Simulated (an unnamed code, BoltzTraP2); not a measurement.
# How the level of theory moves the band edges of AlN

Which level of theory is worth its cost for the band edges of AlN?

Main program and level: unnamed code; DFT LDA, scalar-relativistic, plane waves, PAW, in the first sound run; inputs show where later runs differ.

The database entry behind the starting cell differs from later determinations by our own check (inner coordinate u about 0.002 short), so it need not match the best structure at ambient conditions.

### 1. The structure

The structure is hexagonal, space group P6_3mc (No. 186). The conventional cell has a = 3.113 Å, b = 3.113 Å, c = 4.981 Å, α = 90.00°, β = 90.00°, γ = 120.00°. Nearest to Al lie 4 N at 1.89 Å. Nearest to N lie 4 Al at 1.89 Å. Farther neighbours and most contacts between anions are not listed.

Coordinates:

```cif
data_structure
_symmetry_space_group_name_H-M 'P 1'
_symmetry_Int_Tables_number 1
_cell_length_a 3.1130
_cell_length_b 3.1130
_cell_length_c 4.9810
_cell_angle_alpha 90.000
_cell_angle_beta 90.000
_cell_angle_gamma 120.000
_cell_volume 41.80
loop_
_atom_site_label
_atom_site_type_symbol
_atom_site_fract_x
_atom_site_fract_y
_atom_site_fract_z
_atom_site_occupancy
Al1 Al 0.33333 0.66667 0.00000 1
Al2 Al 0.66667 0.33333 0.50000 1
N3 N 0.33333 0.66667 0.38000 1
N4 N 0.66667 0.33333 0.88000 1
```

### 2. The cell as tabulated

The cell keeps its given size, so that the results do not carry the functional's error in volume. The ions relax in it.

Input file input.yaml:

```yaml
crystal:
  lattice:
    - [3.113, 0.0, 0.0]
    - [-1.5565, 2.695937, 0.0]
    - [0.0, 0.0, 4.981]
  atoms:
    - { symbol: Al, position: [0.333333, 0.666667, 0.0] }
    - { symbol: Al, position: [0.666667, 0.333333, 0.5] }
    - { symbol: "N", position: [0.333333, 0.666667, 0.38] }
    - { symbol: "N", position: [0.666667, 0.333333, 0.88] }
kpoints:
  mp_grid: { grid: [9, 9, 6] }
hamiltonian:
  xc: lda
scf:
  occupations: { method: gaussian, width: 0.02 }
output:
  forces: true
  stress: true
  eigenvalues: true
  populations: true
  write_density: true
  write_potential: true
  elf: true
  volumetric_format: npy
relax:
  adjacent_minimum: "off"
  f_tol: 0.001
  max_steps: 60
```

Started as:

```
> dft run input.yaml --threads 4 --pin off --max-ram 9216MiB --backend cpu --events-out ev --progress --plain --runs-dir out
```

Numbers of over 12 decimals in the logs are rounded to 6 here.

Log:

```text
[...]
atoms:
    - { symbol: Al, position: [0.333333, 0.666667, -0.000933049] }
    - { symbol: Al, position: [0.666667, 0.333333, 0.499067] }
    - { symbol: N, position: [0.333333, 0.666667, 0.380933] }
    - { symbol: N, position: [0.666667, 0.333333, 0.880933] }
--- Löwdin populations: 4 sites ---
  site symbol       q [e]
     0     Al      1.9326
     1     Al      1.9326
     2      N      6.0035
     3      N      6.0035
  spilling = 0.007985 (of n_electrons = 16.000000)
[key lines of the parts left out:]
SCF converged after 7 iterations
Free energy (F): -1779.699798 eV
Fermi energy:    8.957650 eV
P = ⅓ Tr σ = -4.6895 GPa (-46.895 kbar)
```

Wall time 2.6 s (4 threads of Intel Xeon Platinum 8488C (Sapphire Rapids), shared host); peak memory 0.4 GiB; 8.6 s of CPU time.

The steps of the relaxation:

```csv
step,energy less that of the first step (eV),largest force component (eV/Å)
1,0.0000,0.1166
2,-0.0005,0.0864
3,-0.0011,0.0020
4,-0.0011,0.0020
5,-0.0011,0.0000
```

The run keeps the 12 symmetry operations that it works with, so distortions that break them were not tested.

Numbers from this step:

```
free energy                         : -1779.6998 eV
pressure                            : -4.690 GPa
energy per atom                     : -444.9249 eV
volume per atom                     : 10.45 Å³
VBM k                               : 0, 0, 0
CBM k                               : 0, 0, 0
gap on the ground-state mesh        : 4.211 eV
direct gap on the ground-state mesh : 4.211 eV
```

The relaxation ends 0.3 meV an atom lower, with a largest force component of 2.2e-5 eV/Å.

### 3. Curvature at the band edges

The curvature is taken from levels at small steps around each extremum, in 13 directions and at two step lengths.

Input file input.yaml:

```yaml
crystal:
  lattice:
    - [3.1129999527, 0.0, 0.0]
    - [-1.5564999763, 2.695937041, 0.0]
    - [0.0, 0.0, 4.981]
  atoms:
    - { symbol: Al, position: [0.3333333333, 0.6666666667, -0.0009330494] }
    - { symbol: Al, position: [0.6666666667, 0.3333333333, 0.4990669506] }
    - { symbol: "N", position: [0.3333333333, 0.6666666667, 0.3809330494] }
    - { symbol: "N", position: [0.6666666667, 0.3333333333, 0.8809330494] }
kpoints:
  mp_grid: { grid: [9, 9, 6] }
hamiltonian:
  xc: lda
scf:
  occupations: { method: gaussian, width: 0.01 }
  n_extra_bands: 10
output:
  eigenvalues: true
  eigenstates:
    kpoints:
      - [0.0, 0.0, 0.0]
      - [0.003963595, -0.001981797, 0.0]
      - [0.0, 0.003432574, 0.0]
      - [0.0, 0.0, 0.006342006]
      - [0.002802685, 0.001025854, 0.0]
      - [0.002802685, -0.003828538, 0.0]
      - [0.002802685, -0.001401342, 0.004484476]
      - [0.002802685, -0.001401342, -0.004484476]
      [... 204 more points cut here ...]
checkpoint:
  read: start.run
  write: ck
  compress: false
  write_wavefunctions: false
  write_every: 100000
```

Log:

```text
[...]
Crystal: 4 atoms, lattice volume = 41.803 Å³
Basis set: ecut = 420 eV, 809 PW (Γ)
Bands: 18, of which v1, the nominal top of the filled ones, is band 8 counted from 1 (7 counted from 0)
Symmetry: 12 space group operations
[...]
k-points: 48 of 486 (time reversal used)
[...]
--- Band table (eV; the first three rows and the last of 48) ---
  k-point 0: bands = [... 4 lower, 5.9764, 6.6310, 6.6310, 6.8522, 11.0631, 13.3840, 17.3212, 17.7949, ... 6 higher]
  k-point 1: bands = [... 4 lower, 6.0183, 6.2543, 6.5844, 6.5844, 11.5458, 13.4571, 17.1440, 17.7652, ... 6 higher]
  k-point 2: bands = [... 4 lower, 6.1328, 6.1328, 6.4597, 6.4597, 12.4764, 13.5409, 16.8516, 17.8059, ... 6 higher]
  k-point 47: bands = [... 4 lower, 2.9548, 2.9548, 6.0510, 6.0510, 14.1383, 14.1383, 14.5513, 14.5513, ... 6 higher]
[key lines of the parts left out:]
SCF converged after 6 iterations
Free energy (F): -1779.699798 eV
Fermi energy:    8.957650 eV
```

It took 2.2 s on 4 threads; peak memory 0.39 GiB.

Numbers from this step:

| Property | Result |
| --- | --- |
| gap | 4.211 eV |
| least direct gap at the extrema | 4.211 eV |

Principal masses from central differences at 0.008 and 0.03 1/Å; none where several bands meet, where no mass tensor could be fitted or where the gap at the point is too small for a parabola. Band extrema:

```csv
band,point,k1,k2,k3,valleys in the zone,degeneracy,E - E_VBM (eV),direct gap there (eV),m1 (m_e),m2 (m_e),m3 (m_e),DOS mass of one valley (m_e),conductivity mass (m_e),non-parabolicity (1/eV)
conduction,Γ,0,0,0,1,1,4.211,4.211,0.299,0.31,0.31,0.306,0.306,-
conduction,"(0,-0.5,0.34)",0,-0.5,0.3353,6,1,4.849,5.936,0.4,0.441,0.816,0.524,0.501,-
conduction,K,0.3333,0.3333,0,2,1,4.916,7.321,0.394,0.641,0.642,0.545,0.53,-
valence,Γ,0,0,0,1,1,0,4.211,0.233,2.44,2.44,1.12,0.588,-
```

The refined gap is 4.211 eV, within a few meV of the value on the ground-state mesh.

### 4. Self-consistent run, PBE

This step: DFT PBE, scalar-relativistic, plane waves, PAW (unnamed code).

input.yaml, the sections that differ from step 3:

```yaml
hamiltonian:
  xc: pbe
scf:
  occupations: { method: gaussian, width: 0.01 }
output:
  forces: true
  stress: true
  eigenvalues: true
  populations: true
# crystal, kpoints: as in step 3
# checkpoint: removed
```

Log:

```text
[...]
Crystal: 4 atoms, lattice volume = 41.803 Å³
Basis set: ecut = 420 eV, 809 PW (Γ), exchange–correlation on 48×48×72 points (8 copies of the dense FFT grid, shifted against one another)
Bands: 12, of which v1, the nominal top of the filled ones, is band 8 counted from 1 (7 counted from 0)
Symmetry: 12 space group operations
[...]
k-points: 48 of 486 (time reversal used)
[...]
k-point 2: bands = [... 4 lower, 6.4329, 6.4329, 6.7574, 6.7574, 12.7863, 13.9219, 17.2990, 18.2992]
  k-point 47: bands = [... 4 lower, 3.2933, 3.2933, 6.3559, 6.3559, 14.5625, 14.5625, 14.9703, 14.9703]
--- Löwdin populations: 4 sites ---
  site symbol       q [e]
     0     Al      1.9020
     1     Al      1.9020
     2      N      6.0341
     3      N      6.0341
  spilling = 0.007994 (of n_electrons = 16.000000)
[key lines of the parts left out:]
SCF converged after 6 iterations
Free energy (F): -1848.499058 eV
Fermi energy:    9.242018 eV
P = ⅓ Tr σ = 3.6810 GPa (36.810 kbar)
```

It took 0.63 s on 4 threads; peak memory 0.39 GiB.

Numbers from this step:

* free energy: -1848.4991 eV
* pressure: 3.681 GPa
* energy per atom: -462.1248 eV
* gap on the ground-state mesh: 4.185 eV
* direct gap on the ground-state mesh: 4.185 eV

For the gap on the ground-state mesh, step 3 gave 4.21 eV; this run, with PBE and other band count, gives 4.18 eV.

### 5. Effective masses, PBE

The geometry of step 3 again, with the functional changed.

input.yaml, the sections that differ from step 4:

```yaml
scf:
  occupations: { method: gaussian, width: 0.01 }
  n_extra_bands: 10
output:
  eigenvalues: true
  eigenstates:
    kpoints:
      - [0.0, 0.0, 0.0]
      - [0.003963595, -0.001981797, 0.0]
      - [0.0, 0.003432574, 0.0]
      - [0.0, 0.0, 0.006342006]
      - [0.002802685, 0.001025854, 0.0]
      - [0.002802685, -0.003828538, 0.0]
      - [0.002802685, -0.001401342, 0.004484476]
      - [0.002802685, -0.001401342, -0.004484476]
      [... 204 more points cut here ...]
checkpoint:
  read: start.run
  write: ck
  compress: false
  write_wavefunctions: false
  write_every: 100000
# crystal, kpoints, hamiltonian: as in step 4
```

Total energies of two functionals don't compare.

Log:

```text
Warning: checkpoint.read: basis.xc_grid differs: saved 2, current 1 (points along each axis for each point of the dense box; where the key is left out runs that use forces, runs that use the stress, dielectric runs by a finite field, finite-displacement phonons, runs of phonons.displacement_patterns under a GGA or a meta-GGA, phonons by method: dfpt, dielectric runs by the response, runs on support functions, runs on [...]
[...]
--- Band table (eV; the first three rows and the last of 48) ---
  k-point 0: bands = [... 4 lower, 6.2776, 6.9272, 6.9272, 7.1496, 11.3344, 13.7944, 17.7526, 18.2895, ... 6 higher]
  k-point 1: bands = [... 4 lower, 6.3191, 6.5462, 6.8810, 6.8810, 11.8304, 13.8615, 17.5773, 18.2572, ... 6 higher]
  k-point 2: bands = [... 4 lower, 6.4329, 6.4329, 6.7574, 6.7574, 12.7863, 13.9219, 17.2990, 18.2992, ... 6 higher]
  k-point 47: bands = [... 4 lower, 3.2933, 3.2933, 6.3558, 6.3558, 14.5625, 14.5625, 14.9704, 14.9704, ... 6 higher]
[key lines of the parts left out:]
SCF converged after 6 iterations
Free energy (F): -1848.499265 eV
Fermi energy:    9.241993 eV
```

It took 2.1 s on 4 threads; peak memory 0.39 GiB.

Numbers from this step:

* free energy: -1848.4993 eV
* gap: 4.185 eV
* least direct gap at the extrema: 4.185 eV

Principal masses from central differences at 0.008 and 0.03 1/Å; none where several bands meet, where no mass tensor could be fitted or where the gap at the point is too small for a parabola. Band extrema:

```csv
band,point,k1,k2,k3,valleys in the zone,degeneracy,E - E_VBM (eV),direct gap there (eV),m1 (m_e),m2 (m_e),m3 (m_e),DOS mass of one valley (m_e),conductivity mass (m_e),non-parabolicity (1/eV)
conduction,Γ,0,0,0,1,1,4.185,4.185,0.291,0.303,0.303,0.299,0.298,-
conduction,"(0,-0.5,0.34)",0,-0.5,0.3354,6,1,4.958,6.036,0.4,0.44,0.816,0.524,0.5,-
conduction,K,0.3333,0.3333,0,2,1,5.06,7.44,0.398,0.651,0.651,0.553,0.537,-
valence,Γ,0,0,0,1,1,0,4.185,0.236,3.05,3.05,1.3,0.614,-
```

The gap goes from 4.21 eV at the first level to 4.18 eV.

### 6. Ground state, PBEsol

The same cell under PBEsol, so that only the level of theory changes.

This step: DFT PBEsol, scalar-relativistic, plane waves, PAW (unnamed code).

input.yaml, the sections that differ from step 5:

```yaml
hamiltonian:
  xc: pbesol
scf:
  occupations: { method: gaussian, width: 0.01 }
output:
  forces: true
  stress: true
  eigenvalues: true
  populations: true
# crystal, kpoints: as in step 5
# checkpoint: removed
```

Log:

```text
[...]
Crystal: 4 atoms, lattice volume = 41.803 Å³
Basis set: ecut = 420 eV, 809 PW (Γ), exchange–correlation on 48×48×72 points (8 copies of the dense FFT grid, shifted against one another)
Bands: 12, of which v1, the nominal top of the filled ones, is band 8 counted from 1 (7 counted from 0)
Symmetry: 12 space group operations
[...]
k-points: 48 of 486 (time reversal used)
[...]
k-point 2: bands = [... 4 lower, 6.3294, 6.3294, 6.6567, 6.6567, 12.6085, 13.7288, 17.0895, 18.0778]
  k-point 47: bands = [... 4 lower, 3.1360, 3.1360, 6.2503, 6.2503, 14.3345, 14.3345, 14.7570, 14.7570]
--- Löwdin populations: 4 sites ---
  site symbol       q [e]
     0     Al      1.9246
     1     Al      1.9246
     2      N      6.0104
     3      N      6.0104
  spilling = 0.008132 (of n_electrons = 16.000000)
[key lines of the parts left out:]
SCF converged after 6 iterations
Free energy (F): -1811.916612 eV
Fermi energy:    9.102935 eV
P = ⅓ Tr σ = 0.2070 GPa (2.070 kbar)
```

It took 0.72 s on 4 threads; peak memory 0.4 GiB.

Numbers from this step:

```
free energy                         : -1811.9166 eV
pressure                            : 0.2070 GPa
energy per atom                     : -452.9792 eV
gap on the ground-state mesh        : 4.105 eV
direct gap on the ground-state mesh : 4.105 eV
```

Against step 4 (now PBEsol), the gap on the ground-state mesh goes from 4.18 to 4.10 eV and the pressure goes from 3.68 GPa to 0.207 GPa.

### 7. Curvature at the band edges, PBEsol

The geometry of step 5 again, with the functional changed.

input.yaml, the sections that differ from step 6:

```yaml
scf:
  occupations: { method: gaussian, width: 0.01 }
  n_extra_bands: 10
output:
  eigenvalues: true
  eigenstates:
    kpoints:
      - [0.0, 0.0, 0.0]
      - [0.003963595, -0.001981797, 0.0]
      - [0.0, 0.003432574, 0.0]
      - [0.0, 0.0, 0.006342006]
      - [0.002802685, 0.001025854, 0.0]
      - [0.002802685, -0.003828538, 0.0]
      - [0.002802685, -0.001401342, 0.004484476]
      - [0.002802685, -0.001401342, -0.004484476]
      [... 204 more points cut here ...]
checkpoint:
  read: start.run
  write: ck
  compress: false
  write_wavefunctions: false
  write_every: 100000
# crystal, kpoints, hamiltonian: as in step 6
```

Log:

```text
[...]
Crystal: 4 atoms, lattice volume = 41.803 Å³
Basis set: ecut = 420 eV, 809 PW (Γ)
Bands: 18, of which v1, the nominal top of the filled ones, is band 8 counted from 1 (7 counted from 0)
Symmetry: 12 space group operations
[...]
k-points: 48 of 486 (time reversal used)
[...]
--- Band table (eV; the first three rows and the last of 48) ---
  k-point 0: bands = [... 4 lower, 6.1728, 6.8280, 6.8280, 7.0507, 11.1552, 13.5974, 17.5452, 18.0709, ... 6 higher]
  k-point 1: bands = [... 4 lower, 6.2146, 6.4394, 6.7815, 6.7815, 11.6542, 13.6651, 17.3698, 18.0389, ... 6 higher]
  k-point 2: bands = [... 4 lower, 6.3294, 6.3294, 6.6567, 6.6567, 12.6085, 13.7288, 17.0895, 18.0779, ... 6 higher]
  k-point 47: bands = [... 4 lower, 3.1360, 3.1360, 6.2503, 6.2503, 14.3345, 14.3345, 14.7570, 14.7570, ... 6 higher]
[key lines of the parts left out:]
SCF converged after 6 iterations
Free energy (F): -1811.916739 eV
Fermi energy:    9.102952 eV
```

Wall time 2.2 s (4 threads); peak memory 0.38 GiB; 7.8 s of CPU time.

Numbers from this step:

```
free energy                     : -1811.9167 eV
gap                             : 4.105 eV
least direct gap at the extrema : 4.105 eV
```

Principal masses from central differences at 0.008 and 0.03 1/Å; none where several bands meet, where no mass tensor could be fitted or where the gap at the point is too small for a parabola. Band extrema:

```csv
band,point,k1,k2,k3,valleys in the zone,degeneracy,E - E_VBM (eV),direct gap there (eV),m1 (m_e),m2 (m_e),m3 (m_e),DOS mass of one valley (m_e),conductivity mass (m_e),non-parabolicity (1/eV)
conduction,Γ,0,0,0,1,1,4.105,4.105,0.288,0.299,0.299,0.295,0.295,-
conduction,"(0,-0.5,0.34)",0,-0.5,0.3355,6,1,4.824,5.915,0.394,0.436,0.813,0.519,0.495,-
conduction,K,0.3333,0.3333,0,2,1,4.896,7.305,0.391,0.635,0.635,0.54,0.526,-
valence,Γ,0,0,0,1,1,0,4.105,0.23,2.74,2.74,1.2,0.592,-
```

The gap goes from 4.21 eV at the first level to 4.10 eV.

### 8. Self-consistent run, r2SCAN

The same cell under r2SCAN, with the cutoff that its files recommend.

This step: DFT r2SCAN, scalar-relativistic, plane waves, PAW (unnamed code).

input.yaml, the sections that differ from step 7:

```yaml
hamiltonian:
  xc: r2scan
scf:
  occupations: { method: gaussian, width: 0.01 }
output:
  forces: true
  stress: true
  eigenvalues: true
  populations: true
# crystal, kpoints: as in step 7
# checkpoint: removed
```

Log:

```text
[...]
Crystal: 4 atoms, lattice volume = 41.803 Å³
Basis set: ecut = 500 eV, 1087 PW (Γ), exchange–correlation on 96×96×160 points (64 copies of the dense FFT grid, shifted against one another)
Bands: 12, of which v1, the nominal top of the filled ones, is band 8 counted from 1 (7 counted from 0)
Symmetry: 12 space group operations
[...]
k-points: 48 of 486 (time reversal used)
[...]
k-point 2: bands = [... 4 lower, 6.1486, 6.1486, 6.4815, 6.4815, 13.2000, 14.4427, 17.9829, 18.8882]
  k-point 47: bands = [... 4 lower, 2.9767, 2.9767, 6.0753, 6.0753, 15.0227, 15.0227, 15.5026, 15.5026]
--- Löwdin populations: 4 sites ---
  site symbol       q [e]
     0     Al      1.8502
     1     Al      1.8502
     2      N      6.0795
     3      N      6.0795
  spilling = 0.008794 (of n_electrons = 16.000000)
[key lines of the parts left out:]
SCF converged after 7 iterations
Free energy (F): -1856.969731 eV
Fermi energy:    9.305226 eV
P = ⅓ Tr σ = -0.9665 GPa (-9.665 kbar)
```

Run time: 1.4 s. Hardware: 4 threads; peak memory 0.48 GiB.

This step gave:

* free energy: -1856.9697 eV
* pressure: -0.9665 GPa
* energy per atom: -464.2424 eV
* gap on the ground-state mesh: 4.830 eV
* direct gap on the ground-state mesh: 4.830 eV

Against step 6 (now r2SCAN and cutoff 500 eV), the gap on the ground-state mesh goes from 4.10 to 4.83 eV. The first move goes the expected way: in the generalised Kohn-Sham scheme the meta-GGA's τ-dependent potential widens gaps.

[end of part 1 of 2]

[Launcher and loader lines and one remark on files are left out of these logs.]

[Logs are printed without paths, hosts, clocks, repeated set-up lines and the standing remarks that a program may print on its own settings, such as how far it seeks lower states.]

[Hosts, paths, dates, database ids (printed as entryN), source tags and the programs' standing remarks are cut or masked in the printed files.]
